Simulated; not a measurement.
## Decaying states in the gap of Cu2S

How good a tunnel barrier is Cu2S, and along which direction does it leak most?

Calculated with an electronic-structure code; PBE DFT, plane waves, PAW files, in the first sound run; inputs show where later runs differ.

**1. The structure**

Symmetry: C2/m, No. 12, monoclinic system. The conventional cell has a = 9.106 Å, b = 5.930 Å, c = 5.628 Å, α = 90.00°, β = 90.57°, γ = 90.00°. Nearest to Cu lie 2 S at 2.21 Å. Cu has 2 S at 2.15 Å nearest. Nearest to S lie 4 Cu at 2.15 to 2.21 Å. Farther neighbours and most contacts between anions are not listed.

**2. The bulk crystal and its band edges**

The energy window and the wavevectors of the next steps follow from the band edges, so these are searched first, off the mesh as well.

input.yaml reads:

```yaml
crystal:
  lattice:
    - [4.552951, -2.964953, 0.0]
    - [4.552951, 2.964953, 0.0]
    - [-0.055995, 0.0, 5.627616]
  atoms:
    - { symbol: Cu, position: [0.5, 0.5, 0.5] }
    - { symbol: Cu, position: [0.0, 0.5, 0.5] }
    - { symbol: Cu, position: [0.5, 0.0, 0.5] }
    - { symbol: Cu, position: [0.5, 0.5, 0.0] }
    - { symbol: S, position: [0.317542, 0.317542, 0.755148] }
    - { symbol: S, position: [0.682458, 0.682458, 0.244852] }
kpoints:
  mp_grid: { grid: [5, 5, 4] }
  band_path: { path: [VBM, CBM], npoints: 30 }
scf:
  occupations: { method: fixed }
hamiltonian:
  xc: pbe
output:
  eigenvalues: true
```

The run is started by

```bash
dft run input.yaml --threads 2 --pin off --max-ram 4096MiB --backend cpu --events-out ev --progress --plain --runs-dir out
```

Numbers of over 12 decimals in the logs are rounded to 6 here.

What it wrote:

```text
Engine: dft, aarch64-unknown-linux-gnu
Pseudopotentials: kind: paw
Pseudopotential: Cu, paw, valence charge 19, recommended cutoff 420 eV (normal), Cu.paw
Pseudopotential: S, paw, valence charge 6, recommended cutoff 420 eV (normal), S.paw
Functional definition: PBE
  parameter kappa = 0.804
  parameter beta = 0.066725
  exchange = pbe_x(kappa = kappa, mu = beta*pi^2/3)
  correlation = pbe_c(beta = beta)
Crystal: 6 atoms, lattice volume = 151.938 Å³
Basis set: ecut = 420 eV, 2951 PW (Γ)
Bands: 53, of which v1, the nominal top of the filled ones, is band 44 counted from 1 (43 counted from 0)
Symmetry: 4 space group operations
Space group: C2/m (ITA 12), of the structure as read, at distance tolerance 5.3e-5 Å
k-points: 33 of 100
Non-local potential: Cu, projectors of the file, l = 0: 3, l = 1: 2, l = 2: 3, l = 3: 1
Non-local potential: S, projectors of the file, l = 0: 2, l = 1: 2, l = 2: 2
PAW form: soft (Blöchl's): semilocal exchange-correlation on the pseudo side does not see the compensation charge
PAW one-centre angular grid: Cu, 590 points (default); XC on 64 Gauss nodes
PAW one-centre angular grid: S, 110 points (default); XC on 64 Gauss nodes
Initial density: superposition of atomic densities (neutral atoms: chi_scale 0, normalization atom), corrected by the library's trained network
Initial wavefunctions: pseudopotential atomic-orbital guess
Functional: x = pbe(κ = 0.804, μ = 0.219515), c = pbe(β = 0.066725)
SCF iter   1: F=—  HF=-28305.270526 eV  |F-HF|=—  |Δ(HF+E_count)|=         —  Δρ=2.19e-3  dr2=5.83e-3  ethr=1.77e-3  ⟨swp⟩=4.1  Hψ=5875  notcnv=0  defer=222
preconditioner: auto → Resta (q_TF=auto, 2.491 Å⁻¹)  ε∞=9.1  [insulator: Δε(μ)=1.184 eV  Ē_g=7.911 eV  n_scr=32 (ndim 8)  ℏωp=22.5 eV  f_vac=0.324  ε∞_Penn≈9.1]
SCF iter   2: F=—  HF=-28305.270650 eV  |F-HF|=—  |Δ(HF+E_count)|=   1.24e-4  Δρ=1.18e-3  dr2=2.25e-3  ethr=6.63e-6  ⟨swp⟩=2.0  Hψ=3003  notcnv=0  defer=231
SCF iter   3: F=—  HF=-28305.271086 eV  |F-HF|=—  |Δ(HF+E_count)|=   4.36e-4  Δρ=1.55e-3  dr2=2.48e-3  ethr=2.55e-6  ⟨swp⟩=2.0  Hψ=3006  notcnv=0  defer=231
SCF iter   4: F=—  HF=-28305.270906 eV  |F-HF|=—  |Δ(HF+E_count)|=   1.80e-4  Δρ=2.97e-4  dr2=1.72e-4  ethr=2.55e-6  ⟨swp⟩=2.0  Hψ=2497  notcnv=0  defer=231
SCF iter   5: F=—  HF=-28305.270944 eV  |F-HF|=—  |Δ(HF+E_count)|=   3.83e-5  Δρ=2.98e-4  dr2=1.07e-4  ethr=1.95e-7  ⟨swp⟩=2.0  Hψ=2515  notcnv=0  defer=127
SCF iter   6: F=—  HF=-28305.270983 eV  |F-HF|=—  |Δ(HF+E_count)|=   3.82e-5  Δρ=1.85e-4  dr2=4.98e-5  ethr=1.21e-7  ⟨swp⟩=2.0  Hψ=3119  notcnv=0  defer=106
SCF iter   7: F=—  HF=-28305.270983 eV  |F-HF|=—  |Δ(HF+E_count)|=   5.97e-7  Δρ=7.06e-5  dr2=9.55e-6  ethr=5.66e-8  ⟨swp⟩=2.0  Hψ=2399  notcnv=0  defer=96
SCF iter   8: F=—  HF=-28305.270987 eV  |F-HF|=—  |Δ(HF+E_count)|=   4.40e-6  Δρ=7.37e-5  dr2=6.32e-6  ethr=1.09e-8  ⟨swp⟩=2.0  Hψ=3001  notcnv=0  defer=96
SCF iter   9: F=—  HF=-28305.270989 eV  |F-HF|=—  |Δ(HF+E_count)|=   1.85e-6  Δρ=2.50e-5  dr2=1.40e-6  ethr=7.18e-9  ⟨swp⟩=2.0  Hψ=2312  notcnv=0  defer=96
SCF iter  10: F=—  HF=-28305.270991 eV  |F-HF|=—  |Δ(HF+E_count)|=   2.01e-6  Δρ=6.19e-6  dr2=1.38e-7  ethr=1.59e-9  ⟨swp⟩=2.0  Hψ=2507  notcnv=0  defer=99
SCF iter  11: F=—  HF=-28305.270992 eV  |F-HF|=—  |Δ(HF+E_count)|=   2.65e-7  Δρ=1.26e-5  dr2=1.71e-7  ethr=1.14e-10  ⟨swp⟩=10.2  Hψ=6483  notcnv=0
SCF iter  12: F=-28305.270992 eV  HF=-28305.270992 eV  |F-HF|=1.59e-9  |Δ(HF+E_count)|=  7.71e-10  Δρ=2.98e-6  dr2=1.48e-8  ethr=1.14e-10  ⟨swp⟩=1.1  Hψ=4403  notcnv=0
SCF 1 converged in 12 iterations: F = -28305.270992 eV  dr2 = 1.48e-8
  greatest PAW one-centre occupation: 1.000 electrons in one spin orbital (limit 2), on the Cu atom at site 3 (counted from 0), in its partial waves of l = 0
NSCF: frozen V_eff on 68 k-points
NSCF: frozen V_eff on 68 k-points
[...]
SCF converged after 12 iterations
Free energy (F): -28305.270992 eV
Harris-Foulkes:  -28305.270992 eV  (|F-HF|=1.59e-9)
Internal energy: -28305.270992 eV  (E = F + TS)
E sigma→0 (E₀):  -28305.270992 eV
Fermi energy:    4.470579 eV
--- Per-component energies (eV) ---
  E_band       = -2326.918188
  E_kinetic    = 1414.236519
  E_local      = -26630.968984  (includes V_loc(G=0)·N_el)
  E_nonlocal   = 1641.268875
  E_hartree    = 11867.781586
  E_xc         = -546.259160
  E_vxc        = -628.517748  (∫ρ·V_xc dr)
  E_paw        = -7874.550280  (= ΣΔE_a)
  E_vpaw       = -1858.506529  (= ΣTr[D̂ρ^β])
  E_aug_tail   = 0.001207  (compensation charges beyond the density's cutoff)
  E_ewald      = -8176.780755
  E_smearing   = -0.000000  (= −TS)
  E_closure    = -0.000000  (closes the sum)
  Σ components = -28305.270992   (vs F -28305.270992, Δ=0.00e0)
--- Band table (eV; the first three rows and the last of 33) ---
  k-point 0: bands = [... 40 lower, 3.4053, 3.8894, 4.2735, 4.4706, 5.6724, 6.5881, 7.2924, 8.5297, ... 5 higher]
  k-point 1: bands = [... 40 lower, 3.3170, 3.4041, 4.3301, 4.4299, 6.5323, 7.1985, 7.3234, 8.1940, ... 5 higher]
  k-point 2: bands = [... 40 lower, 3.3329, 3.4019, 4.3761, 4.3792, 7.3085, 7.4872, 7.9466, 8.2507, ... 5 higher]
  k-point 32: bands = [... 40 lower, 3.1576, 3.3004, 3.8685, 4.1755, 7.6021, 7.6923, 8.4723, 8.9283, ... 5 higher]
```

Elapsed: 76 s, on 2 threads of Arm Neoverse N1, shared host; peak memory 0.51 GiB; 2.1 min of CPU time.

The column dr2 measures how far the density is from self-consistency, as an energy; F and HF (Harris–Foulkes) agree once it is small.

Numbers from this step:

```yaml
free_energy: -28305.2710 eV
fermi_energy: 4.471 eV
gap_on_the_k_mesh: 1.202 eV
gap_on_path: 1.202 eV, by band count; negative where bands overlap
direct_gap_on_path: 1.202 eV
edge_places_on_path: 0, 0 1/A along the path
```

Levels at VBM (eV): -6.10, -5.07, -5.03, -3.52, -3.02, -2.80, -2.79, -2.67, -2.55, -2.43, -2.15, -2.12, -1.96, -1.87, -1.68, -1.61, -1.55, -1.54, -1.40, -1.38, -1.34, -1.33, -1.07, -0.58, -0.20, 0.00, 1.20, 2.12, 2.82, 4.06, 5.65, 5.66, 6.12, 6.71, 7.21.

The searched edges give 1.20 eV, as on the mesh.

**3. Decaying states in the gap**

This step: PBE DFT, plane waves, PAW files; complex bands by layer matching along the plane's normal.

The same crystal is laid in a cell whose first two vectors span the (001) plane (indices of the standard conventional cell, whose axes can be ordered otherwise than in the bulk input). At fixed energy and wavevector in the plane the solver finds all kz, real and complex. A few wavevectors are listed, (0, 0) and (0.5, 0) in units of the plane's reciprocal vectors; the slowest state needn't be among them.

input.yaml reads:

```yaml
crystal:
  lattice:
    - [5.4332595282, 0.0, 0.0]
    - [2.1972844209, 4.9691297301, 0.0]
    - [0.0469225683, 0.0305567114, 5.627616]
  atoms:
    - { symbol: Cu, position: [0.5, 0.5, 0.5] }
    - { symbol: Cu, position: [0.0, 0.5, 0.5] }
    - { symbol: Cu, position: [0.5, 0.0, 0.5] }
    - { symbol: Cu, position: [0.5, 0.5, 0.0] }
    - { symbol: S, position: [0.682458, 0.682458, 0.755148] }
    - { symbol: S, position: [0.317542, 0.317542, 0.244852] }
kpoints:
  mp_grid: { grid: [5, 5, 4] }
scf:
  occupations: { method: fixed }
hamiltonian:
  xc: pbe
output:
  eigenvalues: true
  transmission:
    leads: [[0, 0]]
    kpoints: [[0.0, 0.0], [0.5, 0.0]]
    e_range: [-1.0, 2.2]
    de: 0.05
```

What it wrote:

```text
[...]
Crystal: 6 atoms, lattice volume = 151.938 Å³
Basis set: ecut = 420 eV, 2951 PW (Γ)
Bands: 53, of which v1, the nominal top of the filled ones, is band 44 counted from 1 (43 counted from 0)
Symmetry: 4 space group operations
[...]
k-points: 33 of 100
[...]
SCF iter   1: F=—  HF=-28305.270537 eV  |F-HF|=—  |Δ(HF+E_count)|=         —  Δρ=2.19e-3  dr2=5.83e-3  ethr=1.77e-3  ⟨swp⟩=4.2  Hψ=5876  notcnv=0  defer=221
[...]
SCF iter  12: F=-28305.270992 eV  HF=-28305.270992 eV  |F-HF|=1.47e-9  |Δ(HF+E_count)|=  5.78e-10  Δρ=2.99e-6  dr2=1.48e-8  ethr=1.14e-10  ⟨swp⟩=1.1  Hψ=4395  notcnv=0
SCF 1 converged in 12 iterations: F = -28305.270992 eV  dr2 = 1.48e-8
[...]
transmission: 7 of 14 steps passed
transmission: 14 of 14 steps passed
SCF converged after 12 iterations
Free energy (F): -28305.270992 eV
[...]
Internal energy: -28305.270992 eV  (E = F + TS)
E sigma→0 (E₀):  -28305.270992 eV
Fermi energy:    4.470579 eV
[...]
--- Band table (eV; the first three rows and the last of 33) ---
  k-point 0: bands = [... 40 lower, 3.4053, 3.8894, 4.2735, 4.4706, 5.6724, 6.5881, 7.2924, 8.5297, ... 5 higher]
  k-point 1: bands = [... 40 lower, 3.3170, 3.4041, 4.3301, 4.4299, 6.5323, 7.1985, 7.3234, 8.1940, ... 5 higher]
  k-point 2: bands = [... 40 lower, 3.3329, 3.4019, 4.3761, 4.3792, 7.3085, 7.4872, 7.9466, 8.2507, ... 5 higher]
  k-point 32: bands = [... 40 lower, 3.1576, 3.3004, 3.8685, 4.1755, 7.6021, 7.6923, 8.4723, 8.9283, ... 5 higher]
--- Transmission ---
  basis      : 235 plane waves across, 7 finite elements along
  points     : 2, as listed
  energies   : 65 from -1.000000 to 2.200000 eV about the Fermi level, 0.050000 eV apart; the leads are filled to 0.600933 eV, and channels, transmission and decay are at 0.600000 eV
  crystal 0  : S2Cu4, at the sites [0, 0], period 5.6276 Å: whole cells are its period
    offset         : up to 0.0000 Å between an atom of the period and one for which it stands
    channels       : 0.000000e0 a spin
    conductance    : none, the energies end too early or step too widely for 300 K: set another output.transmission.e_range or a lower de, or, where they end at an eighth of basis.ecutwfc, a higher one
    slowest decay  : 0.1580 /Å at (0.0000, 0.0000)
```

Wall time 2.9 min (2 threads); peak memory 0.71 GiB; 3.1 min of CPU time.

This step gave:

| Item | Value |
| --- | --- |
| level to which the leads are filled | 0.6009 eV from the Fermi level |
| decay constant at the filling level, zone centre | 0.1580 Å⁻¹ |
| decay constant at the filling level, slowest listed point | 0.158 Å⁻¹ |

K parallel (0, 0); values up to 1.5 1/Å, a degenerate pair printed once or twice; energies at which all values exceed this have no row. Table of Im kz of the slowest decaying states by energy, zero at the highest filled level on the SCF mesh:

| energy (eV) | decay 1 (Å⁻¹) | decay 2 (Å⁻¹) | decay 3 (Å⁻¹) | decay 4 (Å⁻¹) |
| --- | --- | --- | --- | --- |
| -1.000 | 0.196 | 0.215 | 0.417 | 0.503 |
| -0.800 | 0.280 | 0.286 | 0.386 | 0.626 |
| -0.600 | 0.317 | 0.339 | 0.347 | 0.695 |
| -0.400 | 0.120 | 0.277 | 0.326 | 0.375 |
| -0.200 | 0.0761 | 0.268 | 0.392 | 0.758 |
| 0.000 | 0.00695 | 0.159 | 0.381 | 0.664 |
| 0.200 | 0.169 | 0.502 | 0.522 | 0.612 |
| 0.400 | 0.168 | 0.498 | 0.599 | 0.654 |
| 0.600 | 0.158 | 0.496 | 0.500 | 0.607 |
| 0.800 | 0.138 | 0.431 | 0.502 | 0.634 |
| 1.000 | 0.104 | 0.385 | 0.504 | 0.694 |
| 1.200 | 0.0104 | 0.342 | 0.503 | 0.646 |
| 1.400 | 0.300 | 0.500 | 0.607 | 0.847 |
| 1.600 | 0.253 | 0.494 | 0.571 | 0.795 |
| 1.800 | 0.198 | 0.484 | 0.536 | 0.747 |
| 2.000 | 0.120 | 0.472 | 0.498 | 0.702 |
| 2.200 | 0.454 | 0.456 | 0.659 | 1.07 |

K parallel (0, 0). Table of Re kz of states that move upwards by energy, zero at the highest filled level on the SCF mesh:

| energy (eV) | channel 1 (Å⁻¹) | channel 2 (Å⁻¹) |
| --- | --- | --- |
| -1.00 | -0.222 | - |
| -0.85 | -0.167 | - |
| -0.70 | -0.105 | - |
| -0.55 | - | - |
| -0.40 | - | - |
| -0.25 | - | - |
| -0.10 | 0.462 | - |
| 0.00 | - | - |
| 0.05 | - | - |
| 0.20 | - | - |
| 0.35 | - | - |
| 0.50 | - | - |
| 0.70 | - | - |
| 0.85 | - | - |
| 1.00 | - | - |
| 1.15 | - | - |
| 1.30 | 0.0786 | - |
| 1.45 | 0.130 | - |
| 1.60 | 0.170 | - |
| 1.75 | 0.207 | - |
| 1.90 | 0.242 | - |
| 2.05 | 0.276 | - |
| 2.20 | 0.101 | 0.311 |

K parallel (0.5, 0); values up to 1.5 1/Å, a degenerate pair printed once or twice; energies at which all values exceed this have no row. Im kz of the slowest decaying states against energy, zero at the highest filled level on the SCF mesh:

| energy (eV) | decay 1 (Å⁻¹) | decay 2 (Å⁻¹) | decay 3 (Å⁻¹) | decay 4 (Å⁻¹) |
| --- | --- | --- | --- | --- |
| -1.000 | 0.172 | 0.571 | 0.836 | 0.904 |
| -0.800 | 0.0719 | 0.187 | 0.667 | 0.907 |
| -0.600 | 0.190 | 0.247 | 0.744 | 0.940 |
| -0.400 | 0.116 | 0.247 | 0.300 | 0.782 |
| -0.200 | 0.104 | 0.439 | 0.487 | 0.789 |
| 0.000 | 0.181 | 0.394 | 0.615 | 0.842 |
| 0.200 | 0.208 | 0.393 | 0.658 | 0.880 |
| 0.400 | 0.220 | 0.395 | 0.678 | 0.911 |
| 0.600 | 0.223 | 0.395 | 0.687 | 0.932 |
| 0.800 | 0.218 | 0.393 | 0.690 | 0.944 |
| 1.000 | 0.206 | 0.387 | 0.689 | 0.946 |
| 1.200 | 0.187 | 0.378 | 0.684 | 0.940 |
| 1.400 | 0.157 | 0.365 | 0.677 | 0.930 |
| 1.600 | 0.108 | 0.347 | 0.667 | 0.924 |
| 1.800 | 0.323 | 0.656 | 0.893 | 1.06 |
| 2.000 | 0.291 | 0.642 | 0.853 | 1.09 |
| 2.200 | 0.240 | 0.628 | 0.817 | 1.11 |

At the listed wavevectors the last open channel is at -0.05 eV and the next at +1.25 eV on the grid. At +0.60 eV, the grid energy nearest the filling level (the middle of the gap on the SCF mesh), the slowest state at the listed wavevectors decays with κ = 0.158 Å⁻¹, its amplitude falling by e over 6.3 Å. Through 1 nm of this crystal that state's transmission falls by exp(−2 × 0.158 Å⁻¹ × 10 Å) = 0.042.

**4. Decay over the two-dimensional zone**

The listed points could miss the slowest state, so one energy near mid-gap is solved on a mesh of 12×12.

input.yaml: that of step 3 with these lines changed.

```diff
@@ -20,6 +20,2 @@
   eigenvalues: true
-  transmission:
-    leads: [[0, 0]]
-    kpoints: [[0.0, 0.0], [0.5, 0.0]]
-    e_range: [-1.0, 2.2]
-    de: 0.05
+  transmission: { leads: [[0, 0]], kmesh: [12, 12], e_range: [0.6, 0.61], de: 0.05 }
```

What it wrote:

```text
[...]
Crystal: 6 atoms, lattice volume = 151.938 Å³
Basis set: ecut = 420 eV, 2951 PW (Γ)
Bands: 53, of which v1, the nominal top of the filled ones, is band 44 counted from 1 (43 counted from 0)
Symmetry: 4 space group operations
[...]
k-points: 33 of 100
[...]
SCF iter   1: F=—  HF=-28305.270537 eV  |F-HF|=—  |Δ(HF+E_count)|=         —  Δρ=2.19e-3  dr2=5.83e-3  ethr=1.77e-3  ⟨swp⟩=4.2  Hψ=5876  notcnv=0  defer=221
[...]
SCF iter  12: F=-28305.270992 eV  HF=-28305.270992 eV  |F-HF|=1.47e-9  |Δ(HF+E_count)|=  5.78e-10  Δρ=2.99e-6  dr2=1.48e-8  ethr=1.14e-10  ⟨swp⟩=1.1  Hψ=4395  notcnv=0
SCF 1 converged in 12 iterations: F = -28305.270992 eV  dr2 = 1.48e-8
[...]
transmission: 56 of 301 steps passed
transmission: 84 of 301 steps passed
[...]
transmission: 301 of 301 steps passed
SCF converged after 12 iterations
Free energy (F): -28305.270992 eV
[...]
Internal energy: -28305.270992 eV  (E = F + TS)
E sigma→0 (E₀):  -28305.270992 eV
Fermi energy:    4.470579 eV
[...]
--- Band table (eV; the first three rows and the last of 33) ---
  k-point 0: bands = [... 40 lower, 3.4053, 3.8894, 4.2735, 4.4706, 5.6724, 6.5881, 7.2924, 8.5297, ... 5 higher]
  k-point 1: bands = [... 40 lower, 3.3170, 3.4041, 4.3301, 4.4299, 6.5323, 7.1985, 7.3234, 8.1940, ... 5 higher]
  k-point 2: bands = [... 40 lower, 3.3329, 3.4019, 4.3761, 4.3792, 7.3085, 7.4872, 7.9466, 8.2507, ... 5 higher]
  k-point 32: bands = [... 40 lower, 3.1576, 3.3004, 3.8685, 4.1755, 7.6021, 7.6923, 8.4723, 8.9283, ... 5 higher]
--- Transmission ---
  basis      : 235 plane waves across, 7 finite elements along
  points     : 43, standing for a mesh of 12 x 12
  energies   : 1 from 0.600000 to 0.600000 eV about the Fermi level; the leads are filled to 0.600933 eV, and channels, transmission and decay are at 0.600000 eV
  crystal 0  : S2Cu4, at the sites [0, 0], period 5.6276 Å: whole cells are its period
[...]
channels       : 0.000000e0 a spin
    conductance    : none, crystal 0 has no channel at the energies, or these end too early or step too widely for 300 K: set another output.transmission.e_range or a lower de, or, where they end at an eighth of basis.ecutwfc, a higher one
    slowest decay  : 0.1580 /Å at (0.0000, 0.0000)
```

Elapsed: 3.1 min, on 2 threads; peak memory 0.8 GiB.

Numbers from this step:

| Quantity | Value |
| --- | --- |
| least decay constant on the mesh | 0.158 Å⁻¹ |

Slowest decay constant (1/Å; 0 where a channel is open) over k1 and k2. At 0.6000 eV from the Fermi level.

Values, 12 rows by 12 columns:
```
0.358 0.373 0.364 0.335 0.294 0.249 0.224 0.235 0.269 0.304 0.330 0.348
0.346 0.364 0.381 0.355 0.309 0.257 0.224 0.228 0.257 0.287 0.310 0.330
0.319 0.335 0.355 0.395 0.325 0.262 0.221 0.218 0.241 0.266 0.287 0.304
0.281 0.294 0.309 0.325 0.310 0.253 0.208 0.201 0.221 0.241 0.257 0.269
0.241 0.249 0.257 0.262 0.253 0.217 0.179 0.178 0.201 0.218 0.228 0.235
0.223 0.224 0.224 0.221 0.208 0.179 0.158 0.179 0.208 0.221 0.224 0.224
0.241 0.235 0.228 0.218 0.201 0.178 0.179 0.217 0.253 0.262 0.257 0.249
0.281 0.269 0.257 0.241 0.221 0.201 0.208 0.253 0.310 0.325 0.309 0.294
0.319 0.304 0.287 0.266 0.241 0.218 0.221 0.262 0.325 0.395 0.355 0.335
0.346 0.330 0.310 0.287 0.257 0.228 0.224 0.257 0.309 0.355 0.381 0.364
0.358 0.348 0.330 0.304 0.269 0.235 0.224 0.249 0.294 0.335 0.364 0.373
0.363 0.358 0.346 0.319 0.281 0.241 0.223 0.241 0.281 0.319 0.346 0.358
```
Columns: k1 (b1) from -0.5 to 0.417; rows upwards: k2 (b2) from -0.5 to 0.417.

The least value on the mesh is 0.158 Å⁻¹ at +0.60 eV. At that energy the listed points give about 0.158 Å⁻¹ by interpolation, so the mesh holds no clearly slower state.

**5. Band edges under strain, strain -0.03**

This step: PBE DFT, plane waves, PAW files.

The edges again under strain -0.03, with the ions at fixed fractions.

input.yaml: that of step 4 with these lines changed.

```diff
@@ -2,5 +2,5 @@
   lattice:
-    - [5.4332595282, 0.0, 0.0]
-    - [2.1972844209, 4.9691297301, 0.0]
-    - [0.0469225683, 0.0305567114, 5.627616]
+    - [5.2702617424, 0.0, 0.0]
+    - [2.1313658883, 4.8200558382, 0.0]
+    - [0.0455148913, 0.0296400101, 5.627616]
   atoms:
@@ -14,2 +14,3 @@
   mp_grid: { grid: [5, 5, 4] }
+  band_path: { path: [VBM, CBM], npoints: 30 }
 scf:
@@ -20,2 +21 @@
   eigenvalues: true
-  transmission: { leads: [[0, 0]], kmesh: [12, 12], e_range: [0.6, 0.61], de: 0.05 }
```

What it wrote:

```text
[...]
Crystal: 6 atoms, lattice volume = 142.958 Å³
Basis set: ecut = 420 eV, 2795 PW (Γ)
Bands: 53, of which v1, the nominal top of the filled ones, is band 44 counted from 1 (43 counted from 0)
Symmetry: 4 space group operations
[...]
k-points: 33 of 100
[...]
SCF iter   1: F=—  HF=-28305.183300 eV  |F-HF|=—  |Δ(HF+E_count)|=         —  Δρ=2.10e-3  dr2=5.61e-3  ethr=1.77e-3  ⟨swp⟩=4.0  Hψ=5875  notcnv=0  defer=221
[...]
SCF iter  10: F=-28305.183270 eV  HF=-28305.183270 eV  |F-HF|=1.10e-7  |Δ(HF+E_count)|=   8.48e-7  Δρ=7.20e-6  dr2=9.74e-8  ethr=1.14e-10  ⟨swp⟩=9.2  Hψ=7286  notcnv=0
SCF 1 converged in 10 iterations: F = -28305.183270 eV  dr2 = 9.74e-8
[...]
NSCF: frozen V_eff on 68 k-points
[...]
SCF converged after 10 iterations
Free energy (F): -28305.183270 eV
[...]
Internal energy: -28305.183270 eV  (E = F + TS)
E sigma→0 (E₀):  -28305.183270 eV
Fermi energy:    5.148121 eV
[...]
--- Band table (eV; the first three rows and the last of 33) ---
  k-point 0: bands = [... 40 lower, 3.9651, 4.4189, 4.9414, 5.1481, 6.1288, 7.3471, 7.8770, 9.1460, ... 5 higher]
  k-point 1: bands = [... 40 lower, 3.8217, 3.9639, 4.9951, 5.0961, 7.0912, 7.8856, 7.9096, 8.8602, ... 5 higher]
  k-point 2: bands = [... 40 lower, 3.8940, 3.9612, 5.0261, 5.0303, 7.9977, 8.0516, 8.4762, 8.9609, ... 5 higher]
  k-point 32: bands = [... 40 lower, 3.6769, 3.8409, 4.4531, 4.7919, 8.1999, 8.4574, 9.1553, 9.6962, ... 5 higher]
```

Run time: 73 s. Hardware: 2 threads; peak memory 0.49 GiB.

This step gave:

```
free energy        : -28305.1833 eV
Fermi energy       : 5.148 eV
gap on the k-mesh  : 0.9807 eV
gap on path        : 0.9807 eV, by band count; negative where bands overlap
direct gap on path : 0.9807 eV
```

Levels at VBM (eV): -6.51, -5.39, -5.34, -3.72, -3.37, -2.96, -2.95, -2.93, -2.88, -2.75, -2.39, -2.38, -2.19, -2.12, -1.88, -1.81, -1.73, -1.72, -1.58, -1.54, -1.50, -1.49, -1.18, -0.73, -0.21, 0.00, 0.98, 2.20, 2.73, 4.00, 5.83, 5.86, 6.06, 6.93, 7.32.

The searched edges give 0.981 eV, as on the mesh.

(Continued in part 2 of 3.)

[Logs are printed without paths, hosts, clocks, repeated set-up lines and the standing remarks that a program may print on its own settings, such as how far it seeks lower states.]

[Hosts, paths, dates, database ids (printed as entryN), source tags and the programs' standing remarks are cut or masked in the printed files.]
